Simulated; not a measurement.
# BaFe2S4: which magnetic order is lowest, part 2 of 2

Aim: find out whether BaFe2S4 carries moments, and which collinear order costs least.

Plane-wave spin-polarised DFT; first run at PBEsol with U = 4.5 eV on Fe d; each input names its own settings.

So far, largest site moment (μB): step 2 (start 1: ferro ++) 2.64; step 3 (run 2 (antiferro +−)) 2.97; step 4 (run 3 (antiferro q=(1/2,1/2,1/2) +−−+)) 2.58.

### Step 5. Start 4: antiferro q=(0,0,1/2) +−−+

Level of this step: PBEsol with U = 4.5 eV on Fe d; plane-wave spin-polarised DFT, collinear, default PAW files, self-consistent single point.

The density is converged from the given moments; the state reached depends on that start.

The shells start from the occupation matrices of the lowest run so far, in the hope that the orders share one orbital state.

The cell is doubled to 14 atoms to hold this order.

This run holds the same structure in another cell (a 11.956 → 5.978 Å, b 5.086 → 5.978 Å, c 7.651 → 11.956 Å, α 90.0 → 100.4°, β 50.2 → 100.4°, γ 64.8 → 129.6°).

input.yaml reads:

```yaml
crystal:
  lattice:
    - [-3.825469, 3.825469, 2.542929]
    - [3.825469, -3.825469, 2.542929]
    - [7.650938, 7.650938, -5.085858]
  atoms:
    - { symbol: Ba, position: [0.0, 0.0, 0.0] }
    - { symbol: Ba, position: [0.0, 0.0, 0.5] }
    - { symbol: Fe, position: [0.25, 0.75, 0.25], spin: 4.0 }
    - { symbol: Fe, position: [0.25, 0.75, 0.75], spin: -4.0 }
    - { symbol: Fe, position: [0.75, 0.25, 0.25], spin: -4.0 }
    - { symbol: Fe, position: [0.75, 0.25, 0.75], spin: 4.0 }
    - { symbol: S, position: [0.613964, 0.806698, 0.210331] }
    - { symbol: S, position: [0.613964, 0.806698, 0.710331] }
    - { symbol: S, position: [0.806698, 0.386036, 0.096367] }
    - { symbol: S, position: [0.806698, 0.386036, 0.596367] }
    - { symbol: S, position: [0.193302, 0.613964, 0.403633] }
    - { symbol: S, position: [0.193302, 0.613964, 0.903633] }
    - { symbol: S, position: [0.386036, 0.193302, 0.289669] }
    - { symbol: S, position: [0.386036, 0.193302, 0.789669] }
magnetization:
  spin_polarized: true
kpoints:
  mp_grid: { grid: [6, 6, 3] }
hamiltonian:
  xc: pbesol
  hubbard:
    occupation_matrices:
      a1_more:
        matrix:
          - [0.9629, 0.0, 0.0, 0.0, 0.0]
          - [0.0, 0.9737, 0.0, 0.0, 0.0]
          - [0.0, 0.0, 0.9737, 0.0, 0.0]
          - [0.0, 0.0, 0.0, 0.9837, 0.0163]
          - [0.0, 0.0, 0.0, 0.0163, 0.9632]
      a1_less:
        matrix:
          - [0.2498, 0.0, 0.0, 0.0, 0.0]
          - [0.0, 0.4445, 0.0, 0.0, 0.0]
          - [0.0, 0.0, 0.4445, 0.0, 0.0]
          - [0.0, 0.0, 0.0, 0.2506, -0.1598]
          - [0.0, 0.0, 0.0, -0.1598, 0.4085]
      a2_more:
        matrix:
          - [0.9629, 0.0, 0.0, 0.0, 0.0]
          - [0.0, 0.9737, 0.0, 0.0, 0.0]
          - [0.0, 0.0, 0.9737, 0.0, 0.0]
          - [0.0, 0.0, 0.0, 0.9837, 0.0163]
          - [0.0, 0.0, 0.0, 0.0163, 0.9632]
      a2_less:
        matrix:
          - [0.2498, 0.0, 0.0, 0.0, 0.0]
          - [0.0, 0.4445, 0.0, 0.0, 0.0]
          - [0.0, 0.0, 0.4445, 0.0, 0.0]
          - [0.0, 0.0, 0.0, 0.2507, -0.1598]
          - [0.0, 0.0, 0.0, -0.1598, 0.4086]
    sites:
      - { site: 2, l: d, u_eff: 4.5, starting_ns: [{ spin: up, occupation_matrix: a1_more }, { spin: down, occupation_matrix: a1_less }] }
      - { site: 3, l: d, u_eff: 4.5, starting_ns: [{ spin: up, occupation_matrix: a1_less }, { spin: down, occupation_matrix: a1_more }] }
      - { site: 4, l: d, u_eff: 4.5, starting_ns: [{ spin: up, occupation_matrix: a2_less }, { spin: down, occupation_matrix: a2_more }] }
      - { site: 5, l: d, u_eff: 4.5, starting_ns: [{ spin: up, occupation_matrix: a2_more }, { spin: down, occupation_matrix: a2_less }] }
    projectors: ortho-atomic
scf:
  occupations: { method: fermi_dirac, width: 0.02 }
  lower_state_search: "off"
checkpoint:
  write: ground.run
  compress: false
  write_wavefunctions: false
  write_every: 100000
```

Run with:

```
> dft run input.yaml --threads 4 --pin off --max-ram 8192MiB --backend cpu --events-out ev --progress --plain --runs-dir out
```

Numbers of over 12 decimals in the logs are rounded to 6 here.

Log:

```text
[...]
Crystal: 14 atoms, lattice volume = 297.710 Å³
Basis set: ecut = 420 eV, 5767 PW (Γ)
Bands: 89, of which v1, the nominal top of the filled ones, is band 66 counted from 1 (65 counted from 0)
Symmetry: 2 space group operations
k-points: 34 of 108 (time reversal used)
[...]
Starting moments: Σ|m| = 16 μB on 4 of 14 sites
[...]
Free energy (F): -36601.080456 eV
[...]
Internal energy: -36601.080456 eV  (E = F + TS)
E sigma→0 (E₀):  -36601.080456 eV
Fermi energy:    8.634680 eV
[...]
--- Specified on-site occupations, and those of the state reported ---
  electrons in the specified blocks: 26.6208 specified, 26.6197 found
[...]
Occupation matrices written to <dir>
[key lines of the parts left out:]
SCF converged after 15 iterations
Magnetization: 0.0000 μB (66.0000 up, 66.0000 down)
```

It took 39 s on 4 threads of Arm Neoverse V2, shared host; peak memory 1.7 GiB; 2.5 min of CPU time.

The run ends antiferromagnetic, with moments up to 2.97 μB, 111 meV an atom below the first run in free energy.

### Step 6. Order 5, typed as antiferro q=(0,1/2,0) +−+−

The shells start from the occupation matrices of the lowest run so far, in the hope that the orders share one orbital state.

The cell is doubled to 14 atoms to hold this order.

This run holds the same structure in another cell (b 5.978 → 11.956 Å, c 11.956 → 5.978 Å).

input.yaml reads:

```yaml
crystal:
  lattice:
    - [-3.825469, 3.825469, 2.542929]
    - [7.650938, -7.650938, 5.085858]
    - [3.825469, 3.825469, -2.542929]
  atoms:
    - { symbol: Ba, position: [0.0, 0.0, 0.0] }
    - { symbol: Ba, position: [0.0, 0.5, 0.0] }
    - { symbol: Fe, position: [0.25, 0.375, 0.5], spin: 4.0 }
    - { symbol: Fe, position: [0.25, 0.875, 0.5], spin: -4.0 }
    - { symbol: Fe, position: [0.75, 0.125, 0.5], spin: 4.0 }
    - { symbol: Fe, position: [0.75, 0.625, 0.5], spin: -4.0 }
    - { symbol: S, position: [0.613964, 0.403349, 0.420662] }
    - { symbol: S, position: [0.613964, 0.903349, 0.420662] }
    - { symbol: S, position: [0.806698, 0.193018, 0.192734] }
    - { symbol: S, position: [0.806698, 0.693018, 0.192734] }
    - { symbol: S, position: [0.193302, 0.306982, 0.807266] }
    - { symbol: S, position: [0.193302, 0.806982, 0.807266] }
    - { symbol: S, position: [0.386036, 0.096651, 0.579338] }
    - { symbol: S, position: [0.386036, 0.596651, 0.579338] }
magnetization:
  spin_polarized: true
kpoints:
  mp_grid: { grid: [6, 3, 6] }
hamiltonian:
  xc: pbesol
  hubbard:
    occupation_matrices:
      a1_more:
        matrix:
          - [0.9629, 0.0, 0.0, 0.0, 0.0]
          - [0.0, 0.9737, 0.0, 0.0, 0.0]
          - [0.0, 0.0, 0.9737, 0.0, 0.0]
          - [0.0, 0.0, 0.0, 0.9837, 0.0163]
          - [0.0, 0.0, 0.0, 0.0163, 0.9632]
      a1_less:
        matrix:
          - [0.2498, 0.0, 0.0, 0.0, 0.0]
          - [0.0, 0.4445, 0.0, 0.0, 0.0]
          - [0.0, 0.0, 0.4445, 0.0, 0.0]
          - [0.0, 0.0, 0.0, 0.2506, -0.1598]
          - [0.0, 0.0, 0.0, -0.1598, 0.4085]
      a2_more:
        matrix:
          - [0.9629, 0.0, 0.0, 0.0, 0.0]
          - [0.0, 0.9737, 0.0, 0.0, 0.0]
          - [0.0, 0.0, 0.9737, 0.0, 0.0]
          - [0.0, 0.0, 0.0, 0.9837, 0.0163]
          - [0.0, 0.0, 0.0, 0.0163, 0.9632]
      a2_less:
        matrix:
          - [0.2498, 0.0, 0.0, 0.0, 0.0]
          - [0.0, 0.4445, 0.0, 0.0, 0.0]
          - [0.0, 0.0, 0.4445, 0.0, 0.0]
          - [0.0, 0.0, 0.0, 0.2507, -0.1598]
          - [0.0, 0.0, 0.0, -0.1598, 0.4086]
    sites:
      - { site: 2, l: d, u_eff: 4.5, starting_ns: [{ spin: up, occupation_matrix: a1_more }, { spin: down, occupation_matrix: a1_less }] }
      - { site: 3, l: d, u_eff: 4.5, starting_ns: [{ spin: up, occupation_matrix: a1_less }, { spin: down, occupation_matrix: a1_more }] }
      - { site: 4, l: d, u_eff: 4.5, starting_ns: [{ spin: up, occupation_matrix: a2_more }, { spin: down, occupation_matrix: a2_less }] }
      - { site: 5, l: d, u_eff: 4.5, starting_ns: [{ spin: up, occupation_matrix: a2_less }, { spin: down, occupation_matrix: a2_more }] }
    projectors: ortho-atomic
scf:
  occupations: { method: fermi_dirac, width: 0.02 }
  lower_state_search: "off"
checkpoint:
  write: ground.run
  compress: false
  write_wavefunctions: false
  write_every: 100000
```

Log:

```text
[...]
Crystal: 14 atoms, lattice volume = 297.710 Å³
Basis set: ecut = 420 eV, 5767 PW (Γ)
Bands: 89, of which v1, the nominal top of the filled ones, is band 66 counted from 1 (65 counted from 0)
Symmetry: 1 space group operations
k-points: 56 of 108 (time reversal used)
[...]
Starting moments: Σ|m| = 16 μB on 4 of 14 sites
[...]
Free energy (F): -36599.976843 eV
[...]
Internal energy: -36599.963415 eV  (E = F + TS)
E sigma→0 (E₀):  -36599.970129 eV
Entropy (-TS):   -0.013427 eV (-0.959 meV/atom)
Fermi energy:    8.145023 eV
[...]
--- Specified on-site occupations, and those of the state reported ---
  electrons in the specified blocks: 26.6208 specified, 26.7578 found
[...]
Occupation matrices written to <dir>
[key lines of the parts left out:]
SCF converged after 21 iterations
Magnetization: 0.0000 μB (66.0000 up, 66.0000 down)
```

It took 73 s on 4 threads; peak memory 2.4 GiB; 4.8 min of CPU time.

The run ends antiferromagnetic, with moments up to 2.81 μB, 31.8 meV an atom below the first run in free energy.

### Step 7. Start 6: antiferro q=(1/2,1/2,1/2) +−+−

To compare like with like, the orbital state of the lowest run so far is carried over.

The cell is doubled to 14 atoms to hold this order.

input.yaml, the sections that differ from step 6:

```yaml
crystal:
  lattice:
    - [-7.650938, 7.650938, 5.085858]
    - [0.0, 0.0, 5.085858]
    - [0.0, 7.650938, 0.0]
  atoms:
    - { symbol: Ba, position: [0.0, 0.0, 0.0] }
    - { symbol: Ba, position: [0.5, 0.0, 0.0] }
    - { symbol: Fe, position: [0.5, 0.75, 0.5], spin: 4.0 }
    - { symbol: Fe, position: [0.0, 0.75, 0.5], spin: -4.0 }
    - { symbol: Fe, position: [0.0, 0.25, 0.5], spin: 4.0 }
    - { symbol: Fe, position: [0.5, 0.25, 0.5], spin: -4.0 }
    - { symbol: S, position: [0.693302, 0.806698, 0.420662] }
    - { symbol: S, position: [0.193302, 0.806698, 0.420662] }
    - { symbol: S, position: [0.113964, 0.386036, 0.192734] }
    - { symbol: S, position: [0.613964, 0.386036, 0.192734] }
    - { symbol: S, position: [0.386036, 0.613964, 0.807266] }
    - { symbol: S, position: [0.886036, 0.613964, 0.807266] }
    - { symbol: S, position: [0.806698, 0.193302, 0.579338] }
    - { symbol: S, position: [0.306698, 0.193302, 0.579338] }
kpoints:
  mp_grid: { grid: [3, 6, 6] }
# magnetization, hamiltonian, scf, checkpoint: as in step 6
```

Log:

```text
[...]
Crystal: 14 atoms, lattice volume = 297.710 Å³
Basis set: ecut = 420 eV, 5821 PW (Γ)
Bands: 89, of which v1, the nominal top of the filled ones, is band 66 counted from 1 (65 counted from 0)
Symmetry: 4 space group operations
k-points: 22 of 108 (time reversal used)
[...]
Starting moments: Σ|m| = 16 μB on 4 of 14 sites
[...]
Free energy (F): -36601.047466 eV
[...]
Internal energy: -36601.047466 eV  (E = F + TS)
E sigma→0 (E₀):  -36601.047466 eV
Fermi energy:    8.658380 eV
[...]
--- Specified on-site occupations, and those of the state reported ---
  electrons in the specified blocks: 26.6208 specified, 26.6184 found
[...]
Occupation matrices written to <dir>
[key lines of the parts left out:]
SCF converged after 16 iterations
Magnetization: 0.0000 μB (66.0000 up, 66.0000 down)
```

It took 28 s on 4 threads; peak memory 1.4 GiB.

The run ends antiferromagnetic, with moments up to 2.97 μB, 108 meV an atom below the first run in free energy.

### Step 8. Run 7 (ferro ++)

An open shell under U can end in several orbital states, so this order is run again from the occupation matrices of the lowest run so far.

input.yaml reads:

```yaml
crystal:
  lattice:
    - [-3.825469, 3.825469, 2.542929]
    - [3.825469, -3.825469, 2.542929]
    - [3.825469, 3.825469, -2.542929]
  atoms:
    - { symbol: Ba, position: [0.0, 0.0, 0.0] }
    - { symbol: Fe, position: [0.25, 0.75, 0.5], spin: 4.0 }
    - { symbol: Fe, position: [0.75, 0.25, 0.5], spin: 4.0 }
    - { symbol: S, position: [0.613964, 0.806698, 0.420662] }
    - { symbol: S, position: [0.806698, 0.386036, 0.192734] }
    - { symbol: S, position: [0.193302, 0.613964, 0.807266] }
    - { symbol: S, position: [0.386036, 0.193302, 0.579338] }
magnetization:
  spin_polarized: true
kpoints:
  mp_grid: { grid: [6, 6, 6] }
hamiltonian:
  xc: pbesol
  hubbard:
    occupation_matrices:
      a1_more:
        matrix:
          - [0.9629, 0.0, 0.0, 0.0, 0.0]
          - [0.0, 0.9737, 0.0, 0.0, 0.0]
          - [0.0, 0.0, 0.9737, 0.0, 0.0]
          - [0.0, 0.0, 0.0, 0.9837, 0.0163]
          - [0.0, 0.0, 0.0, 0.0163, 0.9632]
      a1_less:
        matrix:
          - [0.2498, 0.0, 0.0, 0.0, 0.0]
          - [0.0, 0.4445, 0.0, 0.0, 0.0]
          - [0.0, 0.0, 0.4445, 0.0, 0.0]
          - [0.0, 0.0, 0.0, 0.2506, -0.1598]
          - [0.0, 0.0, 0.0, -0.1598, 0.4085]
      a2_more:
        matrix:
          - [0.9629, 0.0, 0.0, 0.0, 0.0]
          - [0.0, 0.9737, 0.0, 0.0, 0.0]
          - [0.0, 0.0, 0.9737, 0.0, 0.0]
          - [0.0, 0.0, 0.0, 0.9837, 0.0163]
          - [0.0, 0.0, 0.0, 0.0163, 0.9632]
      a2_less:
        matrix:
          - [0.2498, 0.0, 0.0, 0.0, 0.0]
          - [0.0, 0.4445, 0.0, 0.0, 0.0]
          - [0.0, 0.0, 0.4445, 0.0, 0.0]
          - [0.0, 0.0, 0.0, 0.2507, -0.1598]
          - [0.0, 0.0, 0.0, -0.1598, 0.4086]
    sites:
      - { site: 1, l: d, u_eff: 4.5, starting_ns: [{ spin: up, occupation_matrix: a1_more }, { spin: down, occupation_matrix: a1_less }] }
      - { site: 2, l: d, u_eff: 4.5, starting_ns: [{ spin: up, occupation_matrix: a2_more }, { spin: down, occupation_matrix: a2_less }] }
    projectors: ortho-atomic
scf:
  occupations: { method: fermi_dirac, width: 0.02 }
  lower_state_search: "off"
checkpoint:
  write: ground.run
  compress: false
  write_wavefunctions: false
  write_every: 100000
```

Log:

```text
[...]
Crystal: 7 atoms, lattice volume = 148.855 Å³
Basis set: ecut = 420 eV, 2869 PW (Γ)
Bands: 45, of which v1, the nominal top of the filled ones, is band 33 counted from 1 (32 counted from 0)
Symmetry: 4 space group operations
k-points: 36 of 216 (time reversal used)
[...]
Starting moments: Σ|m| = 8 μB on 2 of 7 sites
[...]
Free energy (F): -18299.765885 eV
[...]
Internal energy: -18299.763296 eV  (E = F + TS)
E sigma→0 (E₀):  -18299.764591 eV
Entropy (-TS):   -0.002589 eV (-0.370 meV/atom)
Fermi energy:    8.230670 eV
[...]
--- Specified on-site occupations, and those of the state reported ---
  electrons in the specified blocks: 13.3104 specified, 13.4722 found
[...]
Occupation matrices written to <dir>
[key lines of the parts left out:]
SCF converged after 20 iterations
Magnetization: 6.0000 μB (36.0000 up, 30.0000 down)
```

The job ended after 25 s (4 threads; peak memory 0.74 GiB).

The program warns that the typed orbital occupations were not kept in this run.

The run ends ferromagnetic, with moments up to 2.64 μB.

It ends on the same state as the earlier run of this order.

### Step 9. Energies of the orders

Lowest of the starts tried; no proof of the ground state. Ranking, by row:

```tsv
typed order	final state	order kept	energy over the lowest (meV an atom)	energy (meV a magnetic atom)	largest moment (μB)	net moment (μB a cell)	atoms
antiferro +-	antiferromagnetic	yes	0	0	2.966	0	7
antiferro q=(0,0,1/2) +--+	antiferromagnetic	yes	2.525	8.837	2.967	0	14
antiferro q=(1/2,1/2,1/2) +-+-	antiferromagnetic	yes	4.881	17.08	2.969	0	14
antiferro q=(0,1/2,0) +-+-	antiferromagnetic	yes	81.35	284.7	2.809	0	14
ferro ++	ferromagnetic	yes	113.1	396	2.637	6	7
antiferro q=(1/2,1/2,1/2) +--+	antiferromagnetic	yes	138.6	485.2	2.579	0	14
```

### Step 10. Check by the couplings

Couplings from a run on the lowest state (constrained moments), the nearest shells, then any above a tenth of the largest J:

```tsv
pair	distance (Å)	mean J (meV)	range within the shell (meV)
Fe–Fe	2.54	-161	0
Fe–Fe	5.09	-15.5	0
Fe–Fe	5.41	0.00726	0
Fe–Fe	5.98	0.449	0
Fe–Fe	7.43	-0.373	1.1
Fe–Fe	7.63	-0.825	0
Fe–Fe	7.65	-0.0496	0
Fe–Fe	8.06	-0.00600	0.040
```

With E = −Σ J e·e over ordered pairs, summed pair by pair out to 11.52 Å, the orders cost (meV a magnetic atom):

```tsv
typed order	self-consistent	from the couplings
antiferro +-	0.0	0.0
antiferro q=(0,0,1/2) +--+	8.8	8.4
antiferro q=(1/2,1/2,1/2) +-+-	17.1	17.0
antiferro q=(0,1/2,0) +-+-	284.7	270.2
ferro ++	396.0	653.7
antiferro q=(1/2,1/2,1/2) +--+	485.2	659.6
```

### Step 11. Outcome

| Item | Value |
| --- | --- |
| lowest state found | antiferromagnetic (typed antiferro +−) |
| largest site moment in that state | 2.97 μB |
| net moment a cell in that state | 0 μB |
| next state | antiferromagnetic, 8.84 meV a magnetic atom higher |

What this shows: Of the runs that finished, the antiferromagnetic state from the start «antiferro +−» lies lowest, with moments up to 2.97 μB, 8.8 meV a magnetic atom below the next, another antiferromagnetic state. Some runs did not keep the orbital occupations they were started from; how far that moves their energies was not tested. The couplings rank the orders as the self-consistent runs do; the largest miss is 258 meV, on an order at 396 meV.

Caveats: Only free energies at a smearing of 0.02 eV are compared; with states at the Fermi level the differences shift at zero width. Only 6 distinct end states were reached, which is no proof of the ground state: further patterns and wavevectors are not in the ranking. The cell is a computed entry of a database, at its computed volume; whether it is the phase that this substance takes at low temperature was not checked, so the results belong to this structure alone. The program's own search for lower states was off in the run that this rests on.

[Logs and program files are shortened in this print: banners, set-up blocks, solver, clock and traceback lines can be left out without a mark of their own.]

[Logs are printed without paths, hosts, clocks, repeated set-up lines and the standing remarks that a program may print on its own settings, such as how far it seeks lower states.]

[Hosts, paths, dates, database ids (printed as entryN), source tags and the programs' standing remarks are cut or masked in the printed files.]

[Where a cell is said to come from a database of computed structures, the database is the Materials Project.]
